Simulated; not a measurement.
# hypothetical CrIn4: parallel and opposed starts, part 2 of 2

Aim: find out whether hypothetical CrIn4 carries moments, and which collinear order costs least.

Plane-wave spin-polarised DFT; first run at PBE; each input names its own settings.

So far. Step 4 (Start 1: ferro +): The run ends non-magnetic by the rule used here (no moment over 0.15 μB; the largest is 0.000).

In doubt: couplings from runs with rigid moments are approximate, which bears on exchange couplings and what follows from them.

## 5. Run 2 (antiferro q=(0,0,1/2) +−)

Level of this step: PBE; plane-wave spin-polarised DFT, collinear, default PAW files, self-consistent single point.

Wavevectors q are in fractions of the reciprocal vectors of the first cell as typed.

Opposed moments come next; the k mesh has the same density, so that energies compare.

This order needs a doubled cell of 10 atoms.

The input, input.yaml:

```yaml
crystal:
  lattice:
    - [-3.12459905, 3.12459905, 3.12459905]
    - [3.12459905, -3.12459905, 3.12459905]
    - [6.2491981, 6.2491981, -6.2491981]
  atoms:
    - { symbol: Cr, position: [0.0, 0.0, 0.0], spin: 2.5 }
    - { symbol: Cr, position: [0.0, 0.0, 0.5], spin: -2.5 }
    - { symbol: In, position: [0.0, 0.0, 0.25] }
    - { symbol: In, position: [0.0, 0.0, 0.75] }
    - { symbol: In, position: [0.0, 0.5, 0.0] }
    - { symbol: In, position: [0.0, 0.5, 0.5] }
    - { symbol: In, position: [0.5, 0.0, 0.0] }
    - { symbol: In, position: [0.5, 0.0, 0.5] }
    - { symbol: In, position: [0.5, 0.5, 0.25] }
    - { symbol: In, position: [0.5, 0.5, 0.75] }
magnetization:
  spin_polarized: true
kpoints:
  mp_grid: { grid: [8, 8, 4] }
hamiltonian:
  xc: pbe
scf:
  occupations: { method: fermi_dirac, width: 0.15 }
  lower_state_search: "off"
checkpoint:
  write: ground.run
  compress: false
  write_wavefunctions: false
  write_every: 100000
output:
  write_density: true
  write_potential: true
  elf: true
  volumetric_format: npy
```

Command:

```console
$ dft run input.yaml --threads 2 --pin off --max-ram 5120MiB --backend cpu --events-out ev --progress --plain --runs-dir out
```

Numbers of over 12 decimals in the logs are rounded to 6 here.

Log:

```text
[...]
Crystal: 10 atoms, lattice volume = 244.047 Å³
Basis set: ecut = 420 eV, 4737 PW (Γ)
Bands: 85, of which v1, the nominal top of the filled ones, is band 66 counted from 1 (65 counted from 0)
Symmetry: 8 space group operations
[...]
k-points: 55 of 256
[...]
Starting moments: Σ|m| = 5 μB on 2 of 10 sites
Starting magnetic order: antiferromagnet; a translation exchanges its spin sublattices: spin-degenerate at every k-point
[...]
the translation (0, 0, 0.5) carries every atom to within crystal.symmetry.tolerance of an atom of its element with the starting moment reversed, but both spin channels are solved: the dense FFT box has an odd point count along it
SCF iter   1: F=—  HF=-51539.204606 eV  |F-HF|=—  |Δ(HF+E_count)|=         —  Δρ=4.94e-2 (↑4.94e-2 ↓4.94e-2)  dr2=1.22e1  dr2_m=2.64e0  M=-0.000 μB ∫|m|=4.024 μB  β_m=0.30  ethr=3.10e-3  ⟨swp⟩=7.2  Hψ=36356  notcnv=0  defer=35
[...]
SCF iter  21: F=-51537.315338 eV  HF=-51537.315339 eV  |F-HF|=2.33e-8  |Δ(HF+E_count)|=   7.30e-8  Δρ=2.21e-6 (↑1.56e-6 ↓2.21e-6)  dr2=5.54e-8  dr2_m=6.08e-10  M=0.000 μB ∫|m|=3.769 μB  ethr=7.58e-11  ⟨swp⟩=8.3  Hψ=28907  notcnv=0
SCF 1 converged in 21 iterations: F = -51537.315338 eV  dr2 = 5.54e-8
[...]
SCF converged after 21 iterations
Magnetization: 0.0000 μB (66.0000 up, 66.0000 down)
Absolute magnetization: 3.7909 μB (∫|ρ↑−ρ↓|, with the PAW one-centre terms)
[...]
Per-site moments (μB) at R_I (Å): [(1.380246, 1.116218), (-1.380238, 1.116218), (-8.546563126105128e-8, 1.116218), (-8.546563098990194e-8, 1.116218), (-0.035122, 1.116218), (0.035122, 1.116218), (-0.035122, 1.116218), (0.035122, 1.116218), (-8.546563100457405e-8, 1.116218), (-8.546563100364812e-8, 1.116218)]
Free energy (F): -51537.315338 eV
[...]
Internal energy: -51537.059457 eV  (E = F + TS)
E sigma→0 (E₀):  -51537.187398 eV
Entropy (-TS):   -0.255882 eV (-25.588 meV/atom)
Fermi energy:    10.182029 eV
[...]
--- Band table (eV; the first three rows and the last of 110) ---
  k-point 0 ↑: bands = [... 62 lower, 9.2794, 9.3062, 9.5955, 9.5960, 9.5974, 10.1762, 10.5356, 11.1399, ... 15 higher]
  k-point 1 ↑: bands = [... 62 lower, 9.1414, 9.3939, 9.6511, 9.7096, 10.0292, 10.3085, 10.4528, 11.1234, ... 15 higher]
  k-point 2 ↑: bands = [... 62 lower, 9.0803, 9.4905, 9.7441, 9.7596, 10.2896, 10.4261, 10.5877, 11.0551, ... 15 higher]
  k-point 54 ↓: bands = [... 62 lower, 8.7591, 8.8359, 9.2017, 9.4565, 10.3096, 10.4931, 11.1615, 11.5483, ... 15 higher]
```

It took 2.3 min on 2 threads of Arm Neoverse V1, shared host; peak memory 1.6 GiB.

Site moment by atom:

```csv
atom,site moment (μB)
Cr1,1.38
Cr2,-1.38
In3,0.00
In4,0.00
In5,-0.04
In6,0.04
In7,-0.04
In8,0.04
In9,0.00
In10,0.00
```

The run ends antiferromagnetic, with moments up to 1.38 μB, 5.96 meV an atom below the first run in free energy.

## 6. Order 3, typed as antiferro q=(1/2,1/2,1/2) +−

The density is converged from the given moments; the state reached depends on that start.

This order needs a doubled cell of 10 atoms.

This run holds the same structure in another cell (a 5.412 → 10.824 Å, b 5.412 → 6.249 Å, c 10.824 → 6.249 Å, α 109.5 → 90.0°, β 109.5 → 54.7°, γ 109.5 → 54.7°).

input.yaml, the sections that differ from step 5:

```yaml
crystal:
  lattice:
    - [-6.2491981, 6.2491981, 6.2491981]
    - [0.0, 0.0, 6.2491981]
    - [0.0, 6.2491981, 0.0]
  atoms:
    - { symbol: Cr, position: [0.0, 0.0, 0.0], spin: 2.5 }
    - { symbol: Cr, position: [0.5, 0.0, 0.0], spin: -2.5 }
    - { symbol: In, position: [0.75, 0.0, 0.5] }
    - { symbol: In, position: [0.25, 0.0, 0.5] }
    - { symbol: In, position: [0.75, 0.5, 0.0] }
    - { symbol: In, position: [0.25, 0.5, 0.0] }
    - { symbol: In, position: [0.25, 0.0, 0.0] }
    - { symbol: In, position: [0.75, 0.0, 0.0] }
    - { symbol: In, position: [0.75, 0.5, 0.5] }
    - { symbol: In, position: [0.25, 0.5, 0.5] }
kpoints:
  mp_grid: { grid: [4, 8, 8] }
# magnetization, hamiltonian, scf, checkpoint: as in step 5
# output: removed
```

Log:

```text
[...]
Crystal: 10 atoms, lattice volume = 244.047 Å³
Basis set: ecut = 420 eV, 4801 PW (Γ)
Bands: 85, of which v1, the nominal top of the filled ones, is band 66 counted from 1 (65 counted from 0)
Symmetry: 48 space group operations
[...]
k-points: 19 of 256
[...]
Starting moments: Σ|m| = 5 μB on 2 of 10 sites
[...]
Free energy (F): -51537.278261 eV
[...]
Internal energy: -51536.910657 eV  (E = F + TS)
E sigma→0 (E₀):  -51537.094459 eV
Entropy (-TS):   -0.367604 eV (-36.760 meV/atom)
Fermi energy:    10.157001 eV
[...]
[key lines of the parts left out:]
SCF converged after 20 iterations
Magnetization: 0.0002 μB (66.0001 up, 65.9999 down)
```

Wall time 55 s (2 threads); peak memory 0.96 GiB; 1.8 min of CPU time.

Site moment by atom:

```csv
atom,site moment (μB)
Cr1,1.73
Cr2,-1.73
In3,0.00
In4,0.00
In5,0.00
In6,0.00
In7,0.00
In8,0.00
In9,0.00
In10,0.00
```

The run ends antiferromagnetic, with moments up to 1.73 μB, 2.26 meV an atom below the first run in free energy.

## 7. The states side by side

Lowest of the starts tried; no proof of the ground state; «order kept» is no where a typed moment turned over or fell under 0.15 μB. Ranking, by row:

```csv
typed order,final state,order kept,energy over the lowest (meV an atom),energy (meV a magnetic atom),largest moment (μB),net moment (μB a cell),atoms
"antiferro q=(0,0,1/2) +-",antiferromagnetic,yes,0,0,1.38,0,10
"antiferro q=(1/2,1/2,1/2) +-",antiferromagnetic,yes,3.708,18.54,1.73,0,10
ferro +,non-magnetic,no,5.963,29.81,0,0,5
```

## 8. What came out

| Item | Value |
| --- | --- |
| lowest state found | antiferromagnetic (typed antiferro q=(0,0,1/2) +−) |
| largest site moment in that state | 1.38 μB |
| net moment a cell in that state | 0 μB |
| next state | antiferromagnetic, 18.5 meV a magnetic atom higher |

Of the runs that finished, the antiferromagnetic state from the start «antiferro q=(0,0,1/2) +−» lies lowest, with moments up to 1.38 μB, 19 meV a magnetic atom below the next, another antiferromagnetic state. 1 of 3 starts lost or turned typed moments, so their energies belong to the state reached, not the one typed. A coupling run on the lowest state with moments reads a negative rotation (-29 meV a cell at q = (0.25, 0.25, -0.50) of its cell, a point of a coarse mesh), so another order, collinear or not, may lie lower; for orders in the ranking the self-consistent energies outweigh this reading. These are free energies at a smearing of 0.15 eV. Over both relaxations the volume changed by +12.0 %. The shortest Cr–Cr distance went from 5.21 to 5.41 Å.

Caveats: Only free energies at a smearing of 0.15 eV are compared; with states at the Fermi level the differences shift at zero width. Only the starts of this study were tried, which is no proof of the ground state: further patterns and wavevectors are not in the ranking. The program's own search for lower states was off in the run that this rests on. The compound is invented; its stability against other structures was not tested.

[Logs and program files are shortened in this print: banners, set-up blocks, solver, clock and traceback lines can be left out without a mark of their own.]

[Logs are printed without paths, hosts, clocks, repeated set-up lines and the standing remarks that a program may print on its own settings, such as how far it seeks lower states.]

[Hosts, paths, dates, database ids (printed as entryN), source tags and the programs' standing remarks are cut or masked in the printed files.]

[Where a cell is said to come from a database of computed structures, the database is the Materials Project.]
